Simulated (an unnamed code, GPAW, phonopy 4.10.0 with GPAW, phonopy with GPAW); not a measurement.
# PbS (Galena): bases and programs for finite displacements, part 3 of 3

Wanted: supercells of PbS (Galena) of one size, with several sources of forces.

unnamed code; DFT LDA, scalar-relativistic, plane waves, PAW (first level; the others are named where they enter).

So far, highest frequency (cm⁻¹): step 5 (linear response in the unnamed code, LDA) 238; step 8 (force constants by phonopy, GPAW LDA (own cell)) 238.

The database entry behind the starting cell differs from later determinations by our own check (about 0.1 % short), so it need not match the best structure at ambient conditions.

## 9. Side by side: unnamed-code LDA and GPAW LDA 500 (own cell)

Modes are matched by rank at each shared wavevector, so modes of unlike symmetry can be paired where their order differs.

Numbers from this step:

| Property | Result |
| --- | --- |
| root-mean-square difference | 1.46 cm⁻¹ |
| largest difference | 2.76 cm⁻¹ |

The 12 of 15 modes that differ most. Frequencies side by side:

| q (reciprocal lattice) | mode | unnamed-code LDA (cm⁻¹) | GPAW LDA 500 (own cell) (cm⁻¹) |
| --- | --- | --- | --- |
| 0 0 0 | 4 | 77.94 | 75.18 |
| 0 0 0 | 5 | 77.94 | 75.18 |
| 0 0 0 | 6 | 77.94 | 75.18 |
| 0 0 -0.5 | 1 | 55.92 | 55.84 |
| 0 0 -0.5 | 2 | 55.92 | 55.84 |
| 0 0 -0.5 | 3 | 108.6 | 108.7 |
| 0 0 -0.5 | 4 | 204.3 | 204.7 |
| 0 0 -0.5 | 5 | 204.3 | 204.7 |
| 0 0 -0.5 | 6 | 237.9 | 237.7 |
| 0 -0.5 -0.5 | 4 | 111.3 | 109.8 |
| 0 -0.5 -0.5 | 5 | 111.3 | 109.8 |
| 0 -0.5 -0.5 | 6 | 118.4 | 116.4 |

Differences on the mesh leave out the acoustic modes at Γ and count each listed wavevector once.

The largest difference on the solved modes is 2.8 cm⁻¹, 1.2 % of the first level's highest frequency.

## 10. Forces on displaced supercells, GPAW LDA

A uniform real-space grid takes the place of plane waves; its spacing sets the accuracy.

This step: DFT LDA, scalar-relativistic, real-space grid, GPAW PAW setups (GPAW 26.7.0).

Input file forces.py:

```python
import os
import numpy as np
from ase.io import read, write
from gpaw import GPAW, FermiDirac
from glob import glob
from ase.parallel import parprint, world

def calculator(label):
    return GPAW(mode='fd', h=0.18, xc='LDA', kpts={'size': (5, 5, 5), 'gamma': True}, occupations=FermiDirac(0.1),
                convergence={'forces': 1e-4, 'density': 1e-6}, maxiter=200, txt=label + '.txt')

forces = []
for name in sorted(glob('POSCAR-*')):
    atoms = read(name, format='vasp')
    atoms.calc = calculator(name.replace('POSCAR', 'disp'))
    forces.append(atoms.get_forces())
    parprint(name, 'energy', round(atoms.get_potential_energy(), 6), 'eV  largest force', round(float(abs(forces[-1]).max()), 5), 'eV/A', flush=True)
if world.rank == 0:
    np.save('forces.npy', np.array(forces))
```

Input file POSCAR:

```
Pb S 
 1.0000000000000000
    -2.9230646793999999    0.0000000000000000    2.9230646793999999
     0.0000000000000000    2.9230646793999999    2.9230646793999999
    -2.9230646793999999    2.9230646793999999    0.0000000000000000
 Pb  S  
   1   1
Direct
 -0.0000000000000000  0.0000000000000000 -0.0000000000000000
  0.5000000000000000  0.5000000000000000  0.5000000000000000
```

Input file displace.py:

```python
import phonopy
from phonopy.interface.calculator import read_crystal_structure, write_supercells_with_displacements

cell, info = read_crystal_structure('POSCAR', interface_mode='vasp')
ph = phonopy.Phonopy(cell, supercell_matrix=[2, 2, 2], primitive_matrix='P')
ph.generate_displacements(distance=0.02)
write_supercells_with_displacements('vasp', ph.supercell, ph.supercells_with_displacements)
ph.save('phonopy_disp.yaml')
print(len(ph.supercells_with_displacements), 'displaced supercells of', len(ph.supercell), 'atoms')
```

Run with:

```sh
python displace.py
mpirun -n 4 gpaw python forces.py
```

Output:

```text
POSCAR-001 energy -81.985432 eV  largest force 0.073 eV/A
POSCAR-002 energy -81.985536 eV  largest force 0.05432 eV/A
```

The largest force components lie between 0.054 and 0.073 eV/Å.

## 11. From forces to phonons, GPAW LDA

Input file phonons.py:

```python
import numpy as np
import phonopy

ph = phonopy.load('phonopy_disp.yaml', produce_fc=False, is_nac=False)
f = np.load('forces.npy')
ph.forces = f - f.mean(axis=1, keepdims=True)
ph.produce_force_constants()
ph.symmetrize_force_constants()
ph.run_mesh([2, 2, 2], is_gamma_center=True)
for q, w, x in zip(ph.mesh.qpoints, ph.mesh.weights, ph.mesh.frequencies):
    print('q', np.round(q, 4), 'weight', w, 'THz', np.round(x, 3))
ph.run_mesh([15, 15, 15], is_gamma_center=True)
ph.run_thermal_properties(temperatures=[100, 300], cutoff_frequency=0.05)
for t, F, S, C in zip(*ph.thermal_properties.thermal_properties):
    print(f'T {t:.0f} K  F {F:.3f} kJ/mol  S {S:.3f} J/K/mol  Cv {C:.3f} J/K/mol')
```

Run with:

```sh
python phonons.py
```

Output:

```text
q [0. 0. 0.] weight 1 THz [-0.    -0.     0.     3.218  3.218  3.218]
q [-0.5  0.   0. ] weight 4 THz [2.277 2.277 3.602 6.411 6.411 7.368]
q [-0.5 -0.5  0. ] weight 3 THz [2.029 2.029 2.415 3.79  3.79  3.984]
T 100 K  F 3.410 kJ/mol  S 31.154 J/K/mol  Cv 37.084 J/K/mol
T 300 K  F -8.343 kJ/mol  S 79.543 J/K/mol  Cv 48.067 J/K/mol
```

Numbers from this step:

```
mean frequency                                                     : 129.2 cm⁻¹
Debye temperature (second moment)                                  : 260 K
logarithmic mean frequency                                         : 117.2 cm⁻¹
highest optical zone-centre mode (no LO-TO term)                   : 107.3 cm⁻¹
lowest optical zone-centre mode                                    : 107.3 cm⁻¹
lowest mode on the q mesh (acoustic ones at the zone centre apart) : 67.66 cm⁻¹
zero-point energy per atom                                         : 24.03 meV
heat capacity at 300 K                                             : 24.04 J/(mol atoms K)
vibrational entropy at 300 K                                       : 39.79 J/(mol atoms K)
```

No LO-TO term; unit eigenvectors of the mass-weighted matrix. The modes at Γ (shares of kinetic energy by element, %):

| mode | frequency (cm⁻¹) | symmetry | Pb % | S % |
| --- | --- | --- | --- | --- |
| 1 | 0.0 | T1u | 87 | 13 |
| 2 | 0.0 | T1u | 87 | 13 |
| 3 | 0.0 | T1u | 87 | 13 |
| 4 | 107.3 | T1u | 13 | 87 |
| 5 | 107.3 | T1u | 13 | 87 |
| 6 | 107.3 | T1u | 13 | 87 |

Frequencies (cm⁻¹) at each irreducible wavevector; negative means imaginary. Frequencies by wavevector:

| q (fractions) | star | mode 1 | mode 2 | mode 3 | mode 4 | mode 5 | mode 6 |
| --- | --- | --- | --- | --- | --- | --- | --- |
| 0 0 0 | 1 | 0 | 0 | 0 | 107.3 | 107.3 | 107.3 |
| -0.5 0 0 | 4 | 75.95 | 75.95 | 120.1 | 213.9 | 213.9 | 245.8 |
| -0.5 -0.5 0 | 3 | 67.66 | 67.66 | 80.57 | 126.4 | 126.4 | 132.9 |

Phonopy, no LO-TO term. Phonon branches along the path, in cm⁻¹:

| point | branch 1 | branch 2 | branch 3 | branch 4 | branch 5 | branch 6 |
| --- | --- | --- | --- | --- | --- | --- |
| Γ | 0 | 0 | 0 | 107 | 107 | 107 |
| halfway | 65 | 65 | 72 | 159 | 159 | 161 |
| X | 68 | 68 | 81 | 126 | 126 | 133 |
| halfway | 69 | 75 | 82 | 137 | 142 | 145 |
| U | 70 | 86 | 88 | 159 | 170 | 174 |
| jump to K | 70 | 86 | 88 | 159 | 170 | 174 |
| halfway | 58 | 75 | 91 | 173 | 184 | 195 |
| Γ | 0 | 0 | 0 | 107 | 107 | 107 |
| halfway | 58 | 58 | 88 | 168 | 168 | 188 |
| L | 76 | 76 | 120 | 214 | 214 | 246 |
| halfway | 73 | 80 | 107 | 188 | 193 | 214 |
| W | 79 | 84 | 84 | 166 | 169 | 169 |
| halfway | 74 | 75 | 83 | 148 | 149 | 153 |
| X | 68 | 68 | 81 | 126 | 126 | 133 |

The phonon branches as a text plot (rows in cm⁻¹):

```
    241 |                                       *****
    230 |                                      *
    220 |                                     *      *
    210 |                    **                 ***** *
    200 |                   *****            * *     * *
    189 |                 ***  *            * *       * *
    179 |                 ********           *         ***
    169 |                ***    **         **           *****
    159 |     ****       *       **        *                **
    149 |    *   **     *         **      *                  **
    138 |   *      ** **           *     **                   ***
    128 |   *       ***            **    *                     **
    118 |  *                        *   *       *****
    108 |**                          ***      **     **
     97 |                 ******             *         **
     87 |               ******* **          *          ********
     77 |      **********      **          *    *****************
     67 |     ****************** **       *  ***               **
     56 |    **                 ****       **
     46 |   *                     **     **
     36 |  *                       **   **
     26 |                           *** *
     15 | *                          **
      5 |*                             *
         Γ           X  U|K            Γ         L        W     X
```

The phonon density of states has structure finer than the step of the table below, so its rows give means over 10 cm⁻¹, whole bins alone (the curve runs from -10 to 262 cm⁻¹). Peaks (cm⁻¹: height): Pb 72.2: 0.129; S 169.8: 0.0538, 178.3: 0.0585, 190.3: 0.054.

Phonopy on the run's constants, 17x17x17 mesh, Gaussian sigma 2.0 cm-1. The phonon density of states by wavenumber; means over each step; values in 1/cm⁻¹/cell:

| wavenumber (cm⁻¹) | Pb | S |
| --- | --- | --- |
| 0 | 5.0e-5 | 6.9e-6 |
| 10 | 3.0e-5 | 3.3e-6 |
| 20 | 6.5e-4 | 7.6e-5 |
| 30 | 0.00150 | 1.3e-4 |
| 40 | 0.00362 | 2.0e-4 |
| 50 | 0.00848 | 2.4e-4 |
| 60 | 0.0244 | 3.1e-4 |
| 70 | 0.0988 | 4.9e-4 |
| 80 | 0.0741 | 2.0e-4 |
| 90 | 0.0370 | 9.4e-5 |
| 100 | 0.0301 | 5.2e-5 |
| 110 | 0.0161 | 6.4e-4 |
| 120 | 0.00364 | 0.00166 |
| 130 | 1.9e-4 | 0.00481 |
| 140 | 2.4e-4 | 0.0115 |
| 150 | 2.5e-4 | 0.0196 |
| 160 | 3.0e-4 | 0.0358 |
| 170 | 2.3e-4 | 0.0493 |
| 180 | 1.7e-4 | 0.0536 |
| 190 | 1.1e-4 | 0.0480 |
| 200 | 5.1e-5 | 0.0358 |
| 210 | 2.0e-5 | 0.0199 |
| 220 | 7.0e-6 | 0.00881 |
| 230 | 0 | 0.00584 |
| 240 | 0 | 0.00290 |
| 250 | 0 | 1.8e-4 |

Harmonic thermodynamic functions per atom, summed by phonopy over a mesh off the zone centre; melting is ignored. Thermodynamic functions:

| T (K) | F_vib (meV/atom) | S (J/mol-atom/K) | C_V (J/mol-atom/K) |
| --- | --- | --- | --- |
| 0 | 24.03 | 0 | 0 |
| 50 | 23.17 | 5.469 | 10.31 |
| 100 | 17.66 | 15.59 | 18.55 |
| 200 | -6.69 | 30.23 | 22.99 |
| 300 | -43.27 | 39.79 | 24.04 |
| 400 | -88.29 | 46.76 | 24.43 |
| 500 | -139.7 | 52.24 | 24.61 |
| 600 | -196.2 | 56.73 | 24.71 |
| 700 | -257.1 | 60.55 | 24.77 |
| 800 | -321.6 | 63.86 | 24.81 |
| 900 | -389.3 | 66.78 | 24.84 |
| 1000 | -459.9 | 69.4 | 24.86 |

The highest mode goes from 238 cm⁻¹ in the first level to 246 cm⁻¹ in the same cell.

## 12. Side by side: unnamed-code LDA and GPAW LDA h 0.18

Modes are paired by rank here, not by symmetry.

Numbers from this step:

```yaml
root_mean_square_difference: 20.03 cm⁻¹
largest_difference: 29.38 cm⁻¹
```

The 12 of 15 modes that differ most. Frequencies side by side:

| q (reciprocal lattice) | mode | unnamed-code LDA (cm⁻¹) | GPAW LDA h 0.18 (cm⁻¹) |
| --- | --- | --- | --- |
| 0 0 0 | 4 | 77.94 | 107.3 |
| 0 0 0 | 5 | 77.94 | 107.3 |
| 0 0 0 | 6 | 77.94 | 107.3 |
| 0 0 -0.5 | 1 | 55.92 | 75.95 |
| 0 0 -0.5 | 2 | 55.92 | 75.95 |
| 0 0 -0.5 | 3 | 108.6 | 120.1 |
| 0 -0.5 -0.5 | 1 | 42.7 | 67.66 |
| 0 -0.5 -0.5 | 2 | 42.7 | 67.66 |
| 0 -0.5 -0.5 | 3 | 62.33 | 80.57 |
| 0 -0.5 -0.5 | 4 | 111.3 | 126.4 |
| 0 -0.5 -0.5 | 5 | 111.3 | 126.4 |
| 0 -0.5 -0.5 | 6 | 118.4 | 132.9 |

Differences on the mesh leave out the acoustic modes at Γ and count each listed wavevector once.

The largest difference on the solved modes is 29.4 cm⁻¹, 12 % of the first level's highest frequency, between 78 and 107 cm⁻¹ as paired by rank. With one functional a miss of this size is no scatter between programs: it points to the grid, as the forces didn't sum to zero, and perhaps the basis, of the second run.

## 13. All levels side by side

Results are set side by side.

The reference's highest value is that of its solved modes. Ladder, by row:

| level | volume (Å³/atom) | highest (cm⁻¹) | mean of the real modes (cm⁻¹) | deepest imaginary point, path included (cm⁻¹; 0: none) | zero-point energy (eV/cell) | CPU time (s) | supercell |
| --- | --- | --- | --- | --- | --- | --- | --- |
| unnamed-code LDA | 24.98 | 237.9 | 116.3 | 0 | 0.04326 | 155.5 | 2x2x2 |
| GPAW LDA 500 (own cell) | 24.86 | 237.7 | 114.5 | 0 | 0.04259 | – | 2x2x2 |
| GPAW LDA h 0.18 | 24.98 | 245.8 | 129.2 | 0 | 0.04805 | – | 2x2x2 |

The highest mode spans 237.7 to 245.8 cm⁻¹ over the rows.

## 14. Outcome

- space group after relaxation: Fm-3m
- volume per atom: 25.0 Å³
- gap on the k-mesh: 0.0643 eV
- highest optical zone-centre mode (no LO-TO term) (first level): 77.9 cm⁻¹
- lowest mode on the q mesh (acoustic ones at the zone centre apart) (first level): 42.7 cm⁻¹
- zero-point energy per atom (first level): 21.6 meV
- heat capacity at 300 K (first level): 24.2 J/(mol atoms K)
- highest frequency, unnamed-code LDA: 237.9 cm⁻¹
- highest frequency, GPAW LDA 500 (own cell): 237.7 cm⁻¹
- highest frequency, GPAW LDA h 0.18: 245.8 cm⁻¹

**Reading.** In the first level's cell, GPAW LDA h 0.18 misses unnamed-code LDA by 8.4 % of its highest frequency (root mean square). Each in its own relaxed cell, GPAW LDA 500 misses unnamed-code LDA by 0.61 % of its highest frequency (root mean square). With unnamed-code LDA, PbS (Galena) is stable on the wavevectors solved, and its spectrum reaches 238 cm⁻¹. GPAW LDA 500 (own cell) and GPAW LDA h 0.18 stand 8.9 % apart by the same measure. Where modes are paired by rank, a crossing of modes can hide larger changes than these shares show. These are harmonic frequencies at zero temperature: anharmonic shifts and linewidths and thermal expansion are left out. Spin-orbit coupling is left out, which can matter for the heavy elements here. The q mesh stands for a supercell only 8.3 Å across, so branches between the solved wavevectors are rough. The electrons are smeared by 0.1 eV in the forces, which acts like an electron temperature; in a metal or semimetal, modes can move by several per cent with it and with the k mesh.

[Host names and launcher messages were left out of these logs when they were recorded.]

[Logs are printed without paths, hosts, clocks, repeated set-up lines and the standing remarks that a program may print on its own settings, such as how far it seeks lower states.]

[Hosts, paths, dates, database ids (printed as entryN), source tags and the programs' standing remarks are cut or masked in the printed files.]
